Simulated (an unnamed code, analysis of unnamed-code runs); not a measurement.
# The vacancy V_F in ScOF (P2_1/c) at charge +1, part 2 of 2

One charge state (+1) of a vacancy in ScOF (P2_1/c), run in a cell of 48 host atoms with 1 F taken out.

unnamed code; plane-wave PAW DFT, r2SCAN; relaxation and single points of a defect supercell at fixed charge in a uniform background.

So far: The structure; Relaxation, r2SCAN.

## Step 3: Levels and charges at this geometry

Level of this step: plane-wave PAW DFT, r2SCAN; single point of a charged defect supercell on the structure relaxed with r2SCAN (unnamed code).

This run also reports how far each state near the gap is spread.

Contents of qp1.point/input.yaml:

```yaml
crystal:
  checkpoint: "../qp1.relax_smeared.run"
  host: checkpoint
total_charge: 1
basis:
  ecutwfc: 500
  xc_grid: 2
hamiltonian:
  xc: r2scan
kpoints:
  mp_grid: { grid: [1, 1, 1] }
scf:
  occupations: { method: fermi_dirac, width: 0.01 }
  max_iter: 60
output:
  forces: true
  eigenvalues: true
  charged_corrections:
    epsilon: [[3.33, 0.0, -0.09], [0.0, 4.06, 0.0], [-0.09, 0.0, 3.96]]
    static_epsilon: [[9.23, 0.0, -0.78], [0.0, 15.47, 0.0], [-0.78, 0.0, 14.34]]
    defect_position: [0.493348, 0.800899, 0.634863]
  eigenstates: { localisation: true }
  populations: true
  band_densities: [{ bands: [v1, v1] }, { bands: [c1, c1] }]
  write_density: true
  write_potential: true
  volumetric_format: npy
checkpoint:
  read: "../qp1.relax_smeared.run"
  write: "../qp1.point.run"
  compress: false
  write_wavefunctions: false
  write_every: 100000
```

Command:

```sh
$ dft run input.yaml --threads 4 --pin off --max-ram 7536MiB --backend cpu --events-out ev --progress --plain --runs-dir out
```

Numbers of over 12 decimals in the logs are rounded to 6 here.

Output:

```text
[...]
crystal.checkpoint: the structure is that of <dir>, a `relax` run, at its step 6: its result, under r2scan at a charge of 1 e; 47 atoms read, 0 with a starting moment; crystal.structure_sha256 for this input is
[...]
Crystal: 47 atoms, lattice volume = 548.882 Å³
Basis set: ecut = 500 eV, 13947 PW (Γ), exchange–correlation on 144×128×144 points (8 copies of the dense FFT grid, shifted against one another)
Bands: 235, of which v1, the nominal top of the filled ones, is band 188 counted from 1 (187 counted from 0)
Symmetry: 1 space group operations
[...]
k-points: 1
[...]
SCF iter   1: F=—  HF=-55608.299317 eV  |F-HF|=—  |Δ(HF+E_count)|=         —  Δρ=2.23e-6  dr2=1.97e-8  dr2_τ=4.03e-9  ethr=1.66e-11  ⟨swp⟩=5.0  Hψ=593  notcnv=0
[...]
SCF iter   2: F=-55608.299317 eV  HF=-55608.299317 eV  |F-HF|=4.18e-9  |Δ(HF+E_count)|=   6.48e-9  Δρ=1.31e-6  dr2=7.58e-9  dr2_τ=7.73e-10  ethr=5.24e-12  ⟨swp⟩=8.0  Hψ=1127  notcnv=0
SCF 1 converged in 2 iterations: F = -55608.299317 eV  dr2 = 7.58e-9
[...]
SCF converged after 2 iterations
Free energy (F): -55608.299317 eV
[...]
Internal energy: -55608.299317 eV  (E = F + TS)
E sigma→0 (E₀):  -55608.299317 eV
Fermi energy:    9.414151 eV
[...]
--- Forces (eV/Å), atoms counted from 1 ---
  atom   1  Sc     0.00000121     0.00011368     0.00053626
  atom   2  Sc     0.00039687     0.00047611    -0.00045855
  [... 8 atoms left out ...]
  atom  11  Sc    -0.00001500     0.00014484     0.00029406
  [... 2 atoms left out ...]
  atom  14  Sc     0.00014690     0.00053737    -0.00034297
  [... 6 atoms left out ...]
  atom  21  O     -0.00013050    -0.00002780    -0.00007991
  [... 5 atoms left out ...]
  atom  27  O      0.00006326     0.00034000    -0.00028505
  [... 9 atoms left out ...]
  atom  37  F      0.00031316    -0.00000147     0.00084181
  [... 1 atom left out ...]
  atom  39  F      0.00037241     0.00011885    -0.00008451
  [... 3 atoms left out ...]
  atom  43  F     -0.00022894    -0.00034947    -0.00002185
  [... 1 atom left out ...]
  atom  45  F      0.00031926    -0.00000111    -0.00007972
  atom  46  F      0.00007877     0.00052686     0.00016270
  [... 1 atom left out ...]
  max |Σ_I F_I| component: 1.29e-3 eV/Å
[...]
F Makov-Payne    = n/a  (the rows are of the electrons' constant alone; dft place-levels tells what screens the charge)
[...]
--- Band table (eV) ---
[...]
--- Löwdin populations: 47 sites ---
  site symbol       q [e]
     0     Sc      9.6893
     1     Sc      9.6549
  [... 8 atoms left out ...]
    10     Sc      9.6906
  [... 2 atoms left out ...]
    13     Sc      9.6922
  [... 6 atoms left out ...]
    20      O      6.7630
  [... 5 atoms left out ...]
    26      O      6.7368
  [... 9 atoms left out ...]
    36      F      7.5202
  [... 1 atom left out ...]
    38      F      7.5213
  [... 3 atoms left out ...]
    42      F      7.5112
  [... 1 atom left out ...]
    44      F      7.5210
    45      F      7.5181
  [... 1 atom left out ...]
  spilling = 0.002711 (of n_electrons = 376.000000)
--- Band densities, each state counted as filled ---
  window                                       electrons  max residual (eV)  cut levels
  bands: [v1, v1]                               2.000000             3.2e-9           0
  bands: [c1, c1]                               2.000000             3.5e-5           0
```

Wall time 6.2 s (4 threads of Intel Xeon Platinum 8259CL at 2.50GHz (Skylake/Cascade Lake), shared host); peak memory 1.1 GiB; 18 s of CPU time.

States next to the filling edge at the first k-point, on the run's own zero (eigenstates.tsv). The participation number counts the atoms that a state is spread over, of 47; bands count from 0.

| spin | band | energy (eV) | occupation | participation | largest share on | share |
| --- | --- | --- | --- | --- | --- | --- |
| both | 182 | 6.761 | 2.00 | 15.6 | O25 | 0.12 |
| both | 183 | 6.779 | 2.00 | 12.9 | O24 | 0.14 |
| both | 184 | 6.850 | 2.00 | 14.0 | O20 | 0.14 |
| both | 185 | 6.896 | 2.00 | 16.2 | O29 | 0.12 |
| both | 186 | 6.930 | 2.00 | 16.0 | O32 | 0.13 |
| both | 187 | 7.013 | 2.00 | 13.7 | O23 | 0.15 |
| both | 188 | 11.816 | 0.00 | 8.8 | Sc11 | 0.26 |
| both | 189 | 12.115 | 0.00 | 18.4 | Sc2 | 0.11 |
| both | 190 | 12.155 | 0.00 | 20.7 | Sc4 | 0.09 |
| both | 191 | 12.191 | 0.00 | 22.2 | Sc13 | 0.09 |
| both | 192 | 12.322 | 0.00 | 15.9 | Sc5 | 0.15 |

Under r2SCAN at the zone centre alone, the highest filled state is spread over 14 of 47 atoms, and the lowest empty one, 4.80 eV above it, is spread over 9 of 47 atoms.

Löwdin populations of the atoms near the centre, and their excess over far atoms of the same element, which can also hold differences between inequivalent host sites (the log counts sites from 0):

| atom | distance from the centre (Å) | electrons | excess |
| --- | --- | --- | --- |
| Sc11 | 2.28 | 9.691 | 0.036 |
| O21 | 2.30 | 6.763 | 0.040 |
| Sc14 | 2.35 | 9.692 | 0.038 |
| F43 | 2.37 | 7.511 | -0.003 |
| Sc1 | 2.41 | 9.689 | 0.035 |
| F46 | 2.49 | 7.518 | 0.004 |
| F37 | 2.65 | 7.520 | 0.006 |
| F39 | 2.67 | 7.521 | 0.007 |

Smooth density of the highest filled band in the ab plane at fractional z = 0.635, through the centre, with atoms of Sc and O and F within 0.45 Å of it.

Values in Å⁻³, 13 rows by 16 columns, each cell a mean:
```
0.00 0.01 0.00 0.00 0.00 0.00 0.00 0.00 0.00 0.00 0.00 0.00 0.00 0.00 0.00 0.00
0.00 0.00 0.00 0.00 0.00 0.00 0.00 0.00 0.00 0.00 0.00 0.00 0.00 0.00 0.00 0.00
0.00 0.00 0.00 0.00 0.00 0.00 0.00 0.00 0.00 0.00 0.00 0.00 0.00 0.03 0.04 0.01
0.00 0.00 0.00 0.00 0.00 0.00 0.00 0.00 0.00 0.00 0.00 0.00 0.00 0.01 0.03 0.00
0.00 0.00 0.00 0.00 0.00 0.00 0.00 0.00 0.00 0.01 0.02 0.00 0.00 0.00 0.00 0.00
0.00 0.00 0.00 0.00 0.00 0.00 0.00 0.00 0.01 0.16 0.13 0.01 0.00 0.00 0.00 0.00
0.00 0.00 0.00 0.00 0.00 0.00 0.01 0.00 0.01 0.09 0.17 0.02 0.00 0.00 0.00 0.00
0.00 0.00 0.00 0.00 0.00 0.00 0.00 0.00 0.00 0.03 0.03 0.00 0.00 0.00 0.00 0.00
0.00 0.00 0.00 0.00 0.00 0.00 0.00 0.00 0.00 0.01 0.00 0.00 0.00 0.00 0.00 0.00
0.00 0.00 0.00 0.00 0.00 0.00 0.00 0.00 0.00 0.01 0.00 0.00 0.00 0.00 0.00 0.00
0.00 0.00 0.00 0.00 0.00 0.00 0.00 0.00 0.00 0.01 0.00 0.00 0.00 0.00 0.00 0.00
0.00 0.00 0.00 0.00 0.00 0.00 0.00 0.00 0.00 0.00 0.00 0.00 0.00 0.00 0.00 0.00
0.00 0.02 0.02 0.00 0.00 0.00 0.00 0.00 0.00 0.00 0.00 0.00 0.00 0.00 0.00 0.00
```
Columns run along a (9.5 Å), rows up along b (8.4 Å). Atoms in or near the plane, at fractional coordinates: Sc at (0.37, 0.47), Sc at (0.88, 0.99), Sc at (0.09, 0.76), Sc at (0.59, 0.26), O at (0.38, 0.27), O at (0.87, 0.78), O at (0.13, 0.03), O at (0.63, 0.52), F at (0.98, 0.29).

Smooth density of the lowest empty band in the ab plane at fractional z = 0.635, through the centre, with atoms of Sc and O and F within 0.45 Å of it.

Ten steps, logarithmic in the rise over the least value, from '_' (0.000 Å⁻³) to '@' (0.082 Å⁻³), each cell a mean:
```
____________....::::--==****##**++--::..::::::____....
__________....::--==++**##%%%%%%##++====----..________
__________..::--==++**##%%@@@@%%%%##++==--::..________
____....::----==++**##%%@@@@@@@@%%##**++--::__....____
::----==========++**%%@@@@@@@@@@%%##++==--..::--..__..
==++++++++==--==++##%%@@@@@@@@%%##**++==::__----....::
======----::::--++**%%@@@@@@@@%%##++==--..__::..__..--
::....______....==**%%@@@@@@%%##++==::..__________..::
__________::::..--**%%@@@@@@##++==::..____________....
__________..::..::++%%@@@@%%++--..--::..______________
______......____..::##@@%%--....==++::________________
____........__..--##@@@@**::....----..________________
____......____..==##@@%%++::....----::....____________
______________....==++--______::----::....____________
________________..----..____..::----::....____________
....______________..::::..__..--====::....________..::
--..____________..++**==..____--==--____....______::--
::..__________..::++**::____..==++::__........____....
______________....::::..____..====............________
__________________..........--====::..........________
________________..........::--==--............________
______....____............::----::::++==......__::::__
____..--..____..........::--==--::==##**::__....----..
..__..::______......::::==++++++----++--........--::::
```
Columns run along a (9.5 Å), rows up along b (8.4 Å). Atoms in or near the plane, at fractional coordinates: Sc at (0.37, 0.47), Sc at (0.88, 0.99), Sc at (0.09, 0.76), Sc at (0.59, 0.26), O at (0.38, 0.27), O at (0.87, 0.78), O at (0.13, 0.03), O at (0.63, 0.52), F at (0.98, 0.29).

Electrostatic potential energy in the ab plane at fractional z = 0.635, through the centre, with atoms of Sc and O and F within 0.45 Å of it. With pseudopotentials it is smooth inside the atoms' cores, unlike the true potential.

Ten even steps from '0' (-44 eV) to '9' (13 eV), each cell a mean:
```
873369999999999999999863236
997789999999999999999876678
988778999999999999999988889
864457999999999999999986579
630037899999999999999951158
400037999999999999999820268
400158999999999999999843687
533579999999999999999988998
777887689988889999999999998
999985589865578986799999999
999986798631368731489999999
999999997400268411599999999
999999987301478534899999999
999999987545789878999999999
789999998778899887899999998
259999999866898644689999973
169999998413785101589999831
389999996103772000589999832
899999996226862002789999976
999999998789874346899999999
899999999999987778879998777
798668999999998898547987545
785226999999999997448974104
772027999999999998689862004
```
Columns run along a (9.5 Å; values clipped at the 3rd and 97th percentile), rows up along b (8.4 Å). Atoms in or near the plane, at fractional coordinates: Sc at (0.37, 0.47), Sc at (0.88, 0.99), Sc at (0.09, 0.76), Sc at (0.59, 0.26), O at (0.38, 0.27), O at (0.87, 0.78), O at (0.13, 0.03), O at (0.63, 0.52), F at (0.98, 0.29).

From the caveats of place-levels on the r2SCAN run of this state at the zone centre alone, each cut to its opening words:

- charge +1: it parts from the run at its places by a charge that spreads by about 1.4 Å along one vector (1.3 Å or more is wide), by its potential at epsilon [[3.33, 0, [...]
- charge +1: its only k-point is the zone centre, where a defect's energies can be off by tenths of an eV or more
- charge +1: its displacements don't fall off away from the defect: farther atoms stand 0.041 Å off the host's places

## Step 4: Results

```yaml
charge: +1
total_moment: none, the run has no spin polarisation
energy_gained_in_the_first_finished_relaxation_of_this_state_as_set_up: 2.70 eV, from the randomly displaced start
largest_displacement_from_the_ideal_sites: 0.26 Å
atoms_nearest_to_the_centre: Sc 2.28, O 2.30, Sc 2.35, F 2.37, Sc 2.41, F 2.49 Å
highest_filled_state_at_the_first_k_point: spread over 14 of 47 atoms
lowest_empty_state_at_the_first_k_point: 4.80 eV above it, spread over 9 of 47 atoms
```

In words: At charge +1 the cell relaxes by 2.70 eV from its start (a figure that depends in part on that start) in its first finished relaxation; after the last one (r2SCAN) atoms stand up to 0.26 Å from the ideal sites; at the first k-point the highest filled state is spread over 14 of 47 atoms and the lowest empty one lies 4.80 eV above it. place-levels (r2SCAN) holds charge +1 at 0 μB, and puts (+1/0) at 3.95 eV above the valence top, with a gap of 5.04 eV. The energy fell by 2.697 eV from the randomly displaced start; against the sites as typed, O21 ends farthest off, by 0.26 Å, once the mean shift is taken out. Against a neutral run at the same places, place-levels reads the difference in charge as wide (1.35 Å where it is widest against the cell, wide from 1.25 Å); the carrier so read can be that of either run. What this leaves open: sampling at the zone centre alone can move energies of charged and open-shell states by tenths of an eV or more in cells of this size; the images are only 8.4 Å apart; r2SCAN makes the gap too small and tends to spread out bound carriers.

[Logs are printed without paths, hosts, clocks, repeated set-up lines and the standing remarks that a program may print on its own settings, such as how far it seeks lower states.]

[Hosts, paths, dates, database ids (printed as entryN), source tags and the programs' standing remarks are cut or masked in the printed files.]

[A defect's name tells the site on which it was built; relaxed atoms can leave that site.]

[For some hosts the program warned that the k-mesh of the response run may be too coarse for force constants and the static dielectric constant; such warnings are not shown here.]
